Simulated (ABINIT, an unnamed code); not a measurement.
# Do two plane-wave codes agree on RbCaH3 (Pm-3m)?, part 2 of 2

Aim: repeat a many-body step on RbCaH3 (Pm-3m) in a second program.

ABINIT 10.8.3.22 (patched build) and the unnamed code; LDA and many-body steps on it, plane waves. Known limits of the many-body steps: not at the basis limit; no spin-orbit coupling; coarse k mesh.

So far. Step 3 (Screening, 2×2×2 mesh, 73 bands, screening to 114.3 eV): Local fields lower ε∞ by 11 %. On a Γ-centred mesh this coarse the value itself is usually too large, while a short band sum pulls it down. Step 4 (ABINIT, norm-conserving, Godby-Needs plasmon pole): The gap on the mesh goes from 2.93 eV to 5.38 eV, a correction of +2.45 eV.

## Step 6: ABINIT, norm-conserving, contour deformation

This step: G0W0 on LDA, plane waves, norm-conserving pseudopotentials.

File run.abi:

```
acell 3*1.0 Angstrom
rprim 
  4.547000000000 0.000000000000 0.000000000000
  0.000000000000 4.547000000000 0.000000000000
  0.000000000000 0.000000000000 4.547000000000
ntypat 3
znucl 37 20 1
natom 5
typat 1 2 3 3 3
xred 
  0.000000000000 0.000000000000 0.000000000000
  0.500000000000 0.500000000000 0.500000000000
  0.000000000000 0.500000000000 0.500000000000
  0.500000000000 0.000000000000 0.500000000000
  0.500000000000 0.500000000000 0.000000000000
pp_dirpath "pseudos"
pseudos "Rb.upf, Ca.upf, H.upf"
ecut 31
ngkpt 2 2 2
nshiftk 1
shiftk 0 0 0
kptopt 1
chksymbreak 0
istwfk *1
occopt 1
irdwfk 1
optdriver 4
nband 73
gwcalctyp 2
ecutsigx 31
symsigma 1
nkptgw 2
kptgw 
  0.5000000000 0.5000000000 0.0000000000
  0.0000000000 0.0000000000 0.0000000000
bdgw 
  10 14
  10 14
ecuteps 4.2
irdscr 1
indata_prefix "in"
outdata_prefix "out"
tmpdata_prefix "tmp"
```

Command:

```bash
abinit run.abi > log
```

Numbers of over 12 decimals in the logs are rounded to 6 here.

What it wrote:

```text
.Version 10.8.3.22 of ABINIT. v10.8.2 released Aug 2026.

 Symmetries : space group Pm -3 m (#221); Bravais cP (primitive cubic)
[... echo of the input left out ...]
== DATASET  1 ==================================================================
-   mpi_nproc: 1, omp_nthreads: -1 (-1 if OMP is not activated)

--- !DatasetInfo
iteration_state: {dtset: 1, }
dimensions: {natom: 5, nkpt: 4, mband: 73, nsppol: 1, nspinor: 1, nspden: 1, mpw: 5248, }
cutoff_energies: {ecut:  31.0, pawecutdg:  -1.0, }
electrons: {nelect:   2.20000000E+01, charge:   0.00000000E+00, occopt:   1.00000000E+00, tsmear:   1.00000000E-02, }

 SIGMA: Calculation of the GW corrections

 Based on a program developped by R.W. Godby, V. Olevano, G. Onida, and L. Reining.
 Incorporated in ABINIT by V. Olevano, G.-M. Rignanese, and M. Torrent.
.Using double precision arithmetic ; gwpc =  8

[... cell and pseudopotentials left out ...]
--------------------------------------------------------------------------------

 ==== K-mesh for the wavefunctions ====
 Number of points in the irreducible wedge :     4
[... list of points left out ...]
 Together with 48 symmetry operations and time-reversal symmetry
 yields     8 points in the full Brillouin Zone.

 ==== Q-mesh for screening function ====
 Number of points in the irreducible wedge :     4
[... list of points left out ...]
 Together with 48 symmetry operations and time-reversal symmetry
 yields     8 points in the full Brillouin Zone.

 vcoul_init : cutoff-mode = AUXILIARY_FUNCTION
 q-points for optical limit:   1
     1)      0.000010    0.000020    0.000030
 setmesh: FFT mesh size selected  =    45x   45x   45
          total number of points  =        91125

 Number of electrons calculated from density =   22.0000; Expected =   22.0000
[...]
number of omega for Sigma on real axis              0
 max omega for Sigma on real axis  [eV]           0.00
 zcut for avoiding poles [eV]                     0.10

 EPSILON^-1 parameters (SCR file):
 dimension of the eps^-1 matrix on file            251
 dimension of the eps^-1 matrix used               251
 number of plane-waves for wavefunctions          5185
 number of bands                                    73
 number of q-points in IBZ                           4
 number of frequencies                              24
 number of real frequencies                         16
 number of imag frequencies                          8

 matrix elements of self-energy operator (all in [eV])

 Perturbative Calculation

--- !SelfEnergy_ee
iteration_state: {dtset: 1, }
kpoint     : [   0.500,    0.500,    0.000, ]
spin       : 1
KS_gap     :    2.932
QP_gap     :    5.190
Delta_QP_KS:    2.258
data: !SigmaeeData |
     Band     E0 <VxcDFT>   SigX SigC(E0)      Z dSigC/dE  Sig(E)    E-E0       E
       10  -0.178 -10.559 -14.030   2.152   0.719  -0.391 -11.507  -0.948  -1.126
       10   0.000   0.000   0.000   0.000   0.000   0.000   0.000   0.000   0.000
       11  -0.178 -10.559 -14.030   2.152   0.719  -0.391 -11.507  -0.948  -1.126
[...]
--- !SelfEnergy_ee
iteration_state: {dtset: 1, }
kpoint     : [   0.000,    0.000,    0.000, ]
spin       : 1
KS_gap     :    6.262
QP_gap     :    9.306
Delta_QP_KS:    3.044
data: !SigmaeeData |
     Band     E0 <VxcDFT>   SigX SigC(E0)      Z dSigC/dE  Sig(E)    E-E0       E
[...]
14   5.719 -13.158  -5.920  -4.013   0.722  -0.386 -10.831   2.327   8.046
       14   0.000   0.000   0.000   0.000   0.000   0.000   0.000   0.000   0.000

== END DATASET(S) ==============================================================
================================================================================

 -outvars: echo values of variables after computation  --------
           etotal      0.0000000000E+00
            nband          73
             nkpt           4
          spgroup         221
 [... the other variables as echoed above ...]

 Calculation completed.
```

Numbers from this step:

| Item | Value |
| --- | --- |
| G0W0 gap on the points computed | 5.190 eV |
| starting gap on the mesh | 2.932 eV |
| k of the valence top | 0.5, 0.5, 0 |
| k of the conduction bottom | 0.5, 0.5, 0 |
| Z at the valence top | 0.719 |
| Z at the conduction bottom | 0.762 |
| least direct G0W0 gap on the computed points | 5.190 eV |

Against G0W0 in ABINIT (2×2×2 mesh, 73 bands, screening to 114.3 eV, Godby-Needs plasmon pole), the gap moves by −0.193 eV.

## Step 7: unnamed code, norm-conserving, Godby-Needs plasmon pole

This step: unnamed code; G0W0 on LDA, plane waves, norm-conserving pseudopotentials.

Now the one-shot GW correction: screening in the RPA, then the self-energy of the levels asked for.

File input.yaml:

```yaml
crystal:
  lattice:
    - [4.547, 0.0, 0.0]
    - [0.0, 4.547, 0.0]
    - [0.0, 0.0, 4.547]
  atoms:
    - { symbol: Rb, position: [0.0, 0.0, 0.0] }
    - { symbol: Ca, position: [0.5, 0.5, 0.5] }
    - { symbol: H, position: [0.0, 0.5, 0.5] }
    - { symbol: H, position: [0.5, 0.0, 0.5] }
    - { symbol: H, position: [0.5, 0.5, 0.0] }
kpoints:
  mp_grid: { grid: [2, 2, 2] }
hamiltonian:
  xc: lda
  pseudopotentials: { kind: nc, accuracy: standard }
scf:
  occupations: { method: fixed }
gw:
  n_empty_bands: 62
  ecut_chi: 114.29
  qp_bands: [v2, c2]
  qp_kpoints: [[0.5, 0.5, 0.0], [0.0, 0.0, 0.0]]
  screening: { model: godby_needs }
  pair_densities: pseudo
  plasmon_pole_fit_frequency: 17.9631
basis:
  ecutwfc: 843.55
```

Command:

```bash
dft run input.yaml --threads 1 --pin off --max-ram 1382MiB --backend cpu --events-out ev --progress --plain --runs-dir out
```

What it wrote:

```text
Warning: basis.ecutwfc = 843.55 eV is below the records' recommended 1006.821291 eV, and the density's cutoff is lower with it unless basis.ecutrho_ratio is high enough to keep the records' density cutoff: compare with a run at a higher cutoff
Engine: dft, aarch64-unknown-linux-gnu
Pseudopotentials: kind: nc
Pseudopotential: Rb, nc, valence charge 9, recommended cutoff 571.439111 eV (normal), Rb.nc.paw (PseudoDojo's, or run here from an input of PseudoDojo's; its table is named by hamiltonian.pseudopotentials.accuracy)
Pseudopotential: Ca, nc, valence charge 10, recommended cutoff 979.609905 eV (normal), Ca.nc.paw (PseudoDojo's, or run here from an input of PseudoDojo's; its table is named by hamiltonian.pseudopotentials.accuracy)
Pseudopotential: H, nc, valence charge 1, recommended cutoff 1006.821291 eV (normal), H.nc.paw (PseudoDojo's, or run here from an input of PseudoDojo's; its table is named by hamiltonian.pseudopotentials.accuracy)
Functional definition: SPW92
  exchange = slater_x
  correlation = pw_c
Crystal: 5 atoms, lattice volume = 94.010 Å³
Basis set: ecut = 843.55 eV, 5185 PW (Γ)
Bands: 16, of which v1, the nominal top of the filled ones, is band 11 counted from 1 (10 counted from 0)
Symmetry: 48 space group operations
Space group: Pm-3m (ITA 221), of the structure as read, at distance tolerance 4.5e-5 Å
k-points: 4 of 8
Non-local potential: Rb, projectors of the file, l = 0: 2, l = 1: 2, l = 2: 2
Non-local potential: Ca, projectors of the file, l = 0: 2, l = 1: 2, l = 2: 2
Non-local potential: H, projectors of the file, l = 0: 2, l = 1: 1
Initial density: superposition of atomic densities (chi_scale 0.1, normalization cell, long waves kept (reshape's long-wave potential 0.00 eV rms))
Initial wavefunctions: pseudopotential atomic-orbital guess
Functional: x = slater, c = lda
SCF iter   1: F=—  HF=-1839.876480 eV  |F-HF|=—  |Δ(HF+E_count)|=         —  Δρ=4.95e-2  dr2=2.82e0  ethr=3.10e-3  ⟨swp⟩=6.5  Hψ=355  notcnv=0  defer=6
preconditioner: auto → Resta (q_TF=auto, 2.142 Å⁻¹)  ε∞=2.7  [insulator: Δε(μ)=3.940 eV  Ē_g=10.214 eV  n_scr=18 (ndim 8)  ℏωp=13.3 eV  f_vac=0.000  ε∞_Penn≈2.7]
SCF iter   2: F=—  HF=-1839.034548 eV  |F-HF|=—  |Δ(HF+E_count)|=   8.42e-1  Δρ=1.99e-2  dr2=5.67e-1  ethr=3.10e-3  ⟨swp⟩=2.2  Hψ=122  notcnv=0  defer=10
SCF iter   3: F=—  HF=-1838.844900 eV  |F-HF|=—  |Δ(HF+E_count)|=   1.90e-1  Δρ=3.65e-3  dr2=1.07e-2  ethr=2.58e-3  ⟨swp⟩=2.2  Hψ=113  notcnv=0  defer=9
SCF iter   4: F=—  HF=-1838.844902 eV  |F-HF|=—  |Δ(HF+E_count)|=   1.91e-6  Δρ=4.84e-4  dr2=3.49e-4  ethr=4.87e-5  ⟨swp⟩=3.8  Hψ=104  notcnv=0  defer=10
SCF iter   5: F=—  HF=-1838.844814 eV  |F-HF|=—  |Δ(HF+E_count)|=   8.86e-5  Δρ=1.52e-4  dr2=1.44e-5  ethr=1.59e-6  ⟨swp⟩=3.2  Hψ=136  notcnv=0  defer=10
SCF iter   6: F=—  HF=-1838.844815 eV  |F-HF|=—  |Δ(HF+E_count)|=   1.73e-6  Δρ=2.86e-5  dr2=6.72e-7  ethr=6.55e-8  ⟨swp⟩=2.0  Hψ=103  notcnv=0  defer=8
SCF iter   7: F=-1838.844815 eV  HF=-1838.844815 eV  |F-HF|=9.32e-9  |Δ(HF+E_count)|=   1.26e-8  Δρ=3.97e-6  dr2=8.78e-9  ethr=4.55e-10  ⟨swp⟩=12.8  Hψ=424  notcnv=0
SCF 1 converged in 7 iterations: F = -1838.844815 eV  dr2 = 8.78e-9
NSCF: frozen V_eff on 4 k-points
G₀W₀ screening: q 1/4
[... further progress lines ...]
SCF converged after 7 iterations
Free energy (F): -1838.844815 eV
Harris-Foulkes:  -1838.844815 eV  (|F-HF|=9.32e-9)
Internal energy: -1838.844815 eV  (E = F + TS)
E sigma→0 (E₀):  -1838.844815 eV
Fermi energy:    1.886172 eV
--- Per-component energies (eV) ---
  E_band       = -262.915509
  E_kinetic    = 600.162861
  E_local      = -1356.528672  (includes V_loc(G=0)·N_el)
  E_nonlocal   = 46.561136
  E_hartree    = 406.480621
  E_xc         = -415.853414
  E_vxc        = -366.072639  (∫ρ·V_xc dr)
  E_ewald      = -1119.667348
  E_smearing   = -0.000000  (= −TS)
  E_closure    = -0.000000  (closes the sum)
  Σ components = -1838.844815   (vs F -1838.844815, Δ=0.00e0)
--- Band table (eV) ---
  k-point 0: bands = [... 7 lower, -7.4136, -0.9226, 1.5160, 1.5160, 7.7336, 7.7336, 7.7336, 9.0916, ... 1 higher]
  k-point 1: bands = [... 7 lower, -7.4008, 0.3668, 1.1562, 1.7620, 7.2543, 7.2543, 7.5837, 7.8505, ... 1 higher]
  k-point 2: bands = [... 7 lower, -7.3831, 0.7225, 1.8862, 1.8862, 4.8054, 6.6857, 6.6857, 7.4319, ... 1 higher]
  k-point 3: bands = [... 7 lower, -7.5398, 1.6888, 1.6888, 1.6888, 6.0814, 6.0814, 6.0814, 7.3398, ... 1 higher]
--- G₀W₀: ω_p = 17.9631 eV, 8 q-points, 62 empty bands' worth ---
  eigenvalues of the whole cell's RPA ε∞ on this k-mesh (on a slab, of 1 + 4πα/V) = 3.8232, 3.8232, 3.8232; static W/v taken at q = 0 is 0.261563
  GN-PPA: 125722/553481 pairs with Re ω̃² < 0 across q-mesh
  `?` marks the rows in doubt; gw_qp.tsv's column doubts and the gw_qp event give each row's grounds
    ik  band        ε_KS         Σx   Σc(E_QP)       V_xc       Z   E_QP_lin       E_QP  E_QP is
     0    10      1.5160   -14.1292     2.5017   -10.6327  0.7668     0.5083     0.5211  root
     0    11      1.5160   -14.1292     2.5017   -10.6327  0.7668     0.5083     0.5211  root
     0    12      7.7336    -5.9524    -5.0313   -13.2105  0.7925    10.1752     9.9604  root ?
     0    13      7.7336    -5.9524    -5.0313   -13.2105  0.7925    10.1752     9.9604  root ?
     2    10      1.8862   -14.4682     2.6820   -10.5528  0.7683     0.6363     0.6528  root
     2    11      1.8862   -14.4682     2.6820   -10.5528  0.7683     0.6363     0.6528  root
     2    12      4.8054    -3.7488    -3.6534    -8.6380  0.8131     6.0571     6.0412  root
     2    13      6.6857    -4.8934    -4.3264   -11.0975  0.7944     8.6061     8.5634  root
```

The job ended after 5.7 s (1 thread; peak memory 0.3 GiB).

This step gave:

| Property | Result |
| --- | --- |
| G0W0 gap on the points computed | 5.388 eV |
| starting gap on the mesh | 2.919 eV |
| Z at the valence top | 0.7683 |
| Z at the conduction bottom | 0.8131 |
| k of the valence top | 0, -0.5, -0.5 |
| k of the conduction bottom | 0, -0.5, -0.5 |
| gap by the linearised equation | 5.421 eV |

Against G0W0 in ABINIT (2×2×2 mesh, 73 bands, screening to 114.3 eV, Godby-Needs plasmon pole), the gap moves by +0.005 eV.

## Step 8: unnamed code, PAW, contour deformation

This step: G0W0 on LDA, plane waves, PAW.

input.yaml, the sections that differ from step 7:

```yaml
hamiltonian:
  xc: lda
gw:
  n_empty_bands: 62
  ecut_chi: 114.29
  qp_bands: [v2, c2]
  qp_kpoints: [[0.5, 0.5, 0.0], [0.0, 0.0, 0.0]]
  screening: { model: contour_deformation }
# crystal, kpoints, scf: as in step 7
# basis: removed
```

What it wrote:

```text
[...]
Crystal: 5 atoms, lattice volume = 94.010 Å³
Basis set: ecut = 420 eV, 1839 PW (Γ)
Bands: 16, of which v1, the nominal top of the filled ones, is band 11 counted from 1 (10 counted from 0)
Symmetry: 48 space group operations
[...]
k-points: 4 of 8
[...]
SCF iter   1: F=—  HF=-4992.223596 eV  |F-HF|=—  |Δ(HF+E_count)|=         —  Δρ=1.01e-2  dr2=8.57e-2  ethr=1.77e-3  ⟨swp⟩=4.5  Hψ=306  notcnv=0  defer=9
[...]
SCF iter   6: F=-4992.193460 eV  HF=-4992.193460 eV  |F-HF|=7.42e-9  |Δ(HF+E_count)|=   5.38e-8  Δρ=4.55e-6  dr2=1.50e-8  ethr=4.55e-10  ⟨swp⟩=7.8  Hψ=276  notcnv=0
SCF 1 converged in 6 iterations: F = -4992.193460 eV  dr2 = 1.50e-8
[...]
NSCF: frozen V_eff on 4 k-points
G₀W₀ screening: q 1/4
[... further progress lines ...]
SCF converged after 6 iterations
Free energy (F): -4992.193460 eV
[...]
Internal energy: -4992.193460 eV  (E = F + TS)
E sigma→0 (E₀):  -4992.193460 eV
Fermi energy:    1.821473 eV
[...]
--- Band table (eV) ---
  k-point 0: bands = [... 7 lower, -7.4742, -0.9878, 1.4522, 1.4522, 7.6728, 7.6728, 7.6728, 9.0229, ... 1 higher]
  k-point 1: bands = [... 7 lower, -7.4613, 0.3025, 1.0913, 1.6977, 7.1920, 7.1920, 7.5174, 7.7886, ... 1 higher]
  k-point 2: bands = [... 7 lower, -7.4436, 0.6581, 1.8215, 1.8215, 4.7414, 6.6232, 6.6232, 7.3690, ... 1 higher]
  k-point 3: bands = [... 7 lower, -7.6005, 1.6239, 1.6239, 1.6239, 6.0192, 6.0192, 6.0192, 7.2703, ... 1 higher]
--- G₀W₀: contour deformation, 6 samples at zero and on the imaginary axis and 1 off it, 8 q-points, 62 empty bands' worth ---
[...]
0    10      1.4522   -14.2077     2.5623   -10.7539  0.7341     0.5365     0.5607  root
     0    11      1.4522   -14.2077     2.5623   -10.7539  0.7341     0.5365     0.5607  root
     0    12      7.6728    -6.5571    -5.3979   -14.1544  0.7408    10.1467     9.8722  root ?
     0    13      7.6728    -6.5571    -5.3979   -14.1544  0.7408    10.1467     9.8722  root ?
     2    10      1.8215   -14.9024     2.7600   -11.0450  0.7391     0.6869     0.7241  root
     2    11      1.8215   -14.9024     2.7600   -11.0450  0.7391     0.6869     0.7241  root
     2    12      4.7414    -4.2045    -3.7437    -9.2005  0.7853     6.0398     5.9938  root
     2    13      6.6232    -5.3333    -4.5800   -11.7518  0.7636     8.6020     8.4617  root ?
```

Wall time 3 s (1 thread); peak memory 0.29 GiB.

Numbers from this step:

- G0W0 gap on the points computed: 5.270 eV
- starting gap on the mesh: 2.920 eV
- Z at the valence top: 0.7391
- Z at the conduction bottom: 0.7853
- k of the valence top: 0, -0.5, -0.5
- k of the conduction bottom: 0, -0.5, -0.5
- gap by the linearised equation: 5.353 eV

Against G0W0 in ABINIT (2×2×2 mesh, 73 bands, screening to 114.3 eV, contour deformation), the gap moves by +0.080 eV.

## Step 9: unnamed code, norm-conserving, contour deformation

This step: G0W0 on LDA, plane waves, norm-conserving pseudopotentials.

input.yaml: that of step 8 with these lines changed.

```diff
@@ -15,2 +15,3 @@
   xc: lda
+  pseudopotentials: { kind: nc, accuracy: standard }
 scf:
@@ -23 +24,4 @@
   screening: { model: contour_deformation }
+  pair_densities: pseudo
+basis:
+  ecutwfc: 843.55
```

What it wrote:

```text
[...]
Crystal: 5 atoms, lattice volume = 94.010 Å³
Basis set: ecut = 843.55 eV, 5185 PW (Γ)
Bands: 16, of which v1, the nominal top of the filled ones, is band 11 counted from 1 (10 counted from 0)
Symmetry: 48 space group operations
[...]
k-points: 4 of 8
[...]
0    13      7.7336    -5.9524    -5.1937   -13.2105  0.7411    10.0213     9.7980  root ?
     2    10      1.8862   -14.4682     2.7695   -10.5528  0.7391     0.6991     0.7403  root
     2    11      1.8862   -14.4682     2.7695   -10.5528  0.7391     0.6991     0.7403  root
     2    12      4.8054    -3.7488    -3.7014    -8.6380  0.7853     6.0337     5.9932  root
     2    13      6.6857    -4.8934    -4.4650   -11.0975  0.7638     8.5449     8.4248  root ?
[key lines of the parts left out:]
SCF converged after 7 iterations
Free energy (F): -1838.844815 eV
Fermi energy:    1.886172 eV
```

Wall time 5.4 s (1 thread); peak memory 0.29 GiB.

This step gave:

```yaml
g0w0_gap_on_the_points_computed: 5.253 eV
starting_gap_on_the_mesh: 2.919 eV
k_of_the_valence_top: 0, -0.5, -0.5
k_of_the_conduction_bottom: 0, -0.5, -0.5
gap_by_the_linearised_equation: 5.335 eV
```

Against G0W0 in ABINIT (2×2×2 mesh, 73 bands, screening to 114.3 eV, contour deformation), the gap moves by +0.063 eV.

## Step 10: The runs together

Times are wall times on the hardware named with each run, good to a factor of about two. A run's time includes the screening step that it read.

| run | mesh | bands | screening cutoff (eV) | DFT gap (eV) | gap on the mesh (eV) | direct (eV) | ε∞ used | time |
| --- | --- | --- | --- | --- | --- | --- | --- | --- |
| ABINIT, norm-conserving, Godby-Needs plasmon pole | 2×2×2 | 73 | 114.3 | 2.932 | 5.383 | 5.383 | 3.80 | - |
| ABINIT, norm-conserving, contour deformation | 2×2×2 | 73 | 114.3 | 2.932 | 5.190 | 5.190 | 3.81 | - |
| unnamed code, norm-conserving, Godby-Needs plasmon pole | 2×2×2 | 73 | 114.29 | 2.919 | 5.388 | - | 3.82 | 5.7 s |
| unnamed code, PAW, contour deformation | 2×2×2 | 73 | 114.29 | 2.920 | 5.270 | - | 3.82 | 3 s |
| unnamed code, norm-conserving, contour deformation | 2×2×2 | 73 | 114.29 | 2.919 | 5.253 | - | 3.82 | 5.4 s |

## Step 11: Outcome

- ABINIT, norm-conserving, Godby-Needs plasmon pole: 5.383 eV
- ABINIT, norm-conserving, contour deformation: 5.190 eV
- unnamed code, norm-conserving, Godby-Needs plasmon pole: 5.388 eV
- unnamed code, PAW, contour deformation: 5.270 eV
- unnamed code, norm-conserving, contour deformation: 5.253 eV
- known limits: not at the basis limit; no spin-orbit coupling; coarse k mesh

What this shows: unnamed code, norm-conserving, Godby-Needs plasmon pole lies +0.005 eV from ABINIT, norm-conserving, Godby-Needs plasmon pole; the starts differ by −0.013 eV and the shifts by +0.018 eV. The unnamed code solves the quasiparticle equation for its root while ABINIT linearises it; linearised, the unnamed code gives 5.421 eV, +0.038 eV from ABINIT. The unnamed code, PAW, contour deformation lies +0.080 eV from ABINIT, norm-conserving, contour deformation; the starts differ by −0.012 eV and the shifts by +0.092 eV. The unnamed code solves the quasiparticle equation for its root while ABINIT linearises it; linearised, the unnamed code gives 5.353 eV, +0.163 eV from ABINIT. The unnamed code, norm-conserving, contour deformation lies +0.063 eV from ABINIT, norm-conserving, contour deformation; the starts differ by −0.013 eV and the shifts by +0.076 eV. The unnamed code solves the quasiparticle equation for its root while ABINIT linearises it; linearised, the unnamed code gives 5.335 eV, +0.145 eV from ABINIT. Rows with PAW differ in potentials and in the treatment of core-valence exchange; only pairs with norm-conserving files and the same frequency model test the programs themselves. The unnamed code builds its density on the GW mesh itself and its time holds the whole chain; ABINIT read a density from a denser mesh. Bands and cutoff are finite, so the gap is not at the basis limit. The miss can reach some tenths of an eV and take either sign; the mesh is an error of its own. In the G0W0 runs levels were corrected at 2 k points alone, so a gap called «on the mesh» is the least over those, and an edge elsewhere would be missed. The 2×2×2 mesh is coarse for this cell (its supercell is 9 Å along the shortest edge). The RPA ε∞ on it, from the LDA start, is 3.82; such meshes misread the long-range screening, most where the gap is narrow. This is the ideal cubic cell; many perovskites, halides above all, are cubic only on average, and local tilts or off-centring can widen the gap. The many-body steps are scalar-relativistic: spin-orbit coupling is not in them.

[Paths, hosts, dates, memory and timing lines, banners, echoed tables and standing remarks are left out of the program output.]

[Logs are printed without paths, hosts, clocks, repeated set-up lines and the standing remarks that a program may print on its own settings, such as how far it seeks lower states.]

[Runs of the session that timed out or met a known fault of the program may be left out.]

[Hosts, paths, dates, database ids (printed as entryN), source tags and the programs' standing remarks are cut or masked in the printed files.]

[G0W0 gaps are taken among the corrected bands and points alone; a level outside them can change the order at an edge.]

[Where the unnamed code stands beside ABINIT at settings called matched, ABINIT's density can come from a denser mesh and the files from another edition; pairs whose starting gaps differed by over 0.03 eV were left out, so agreement reads better than it is.]
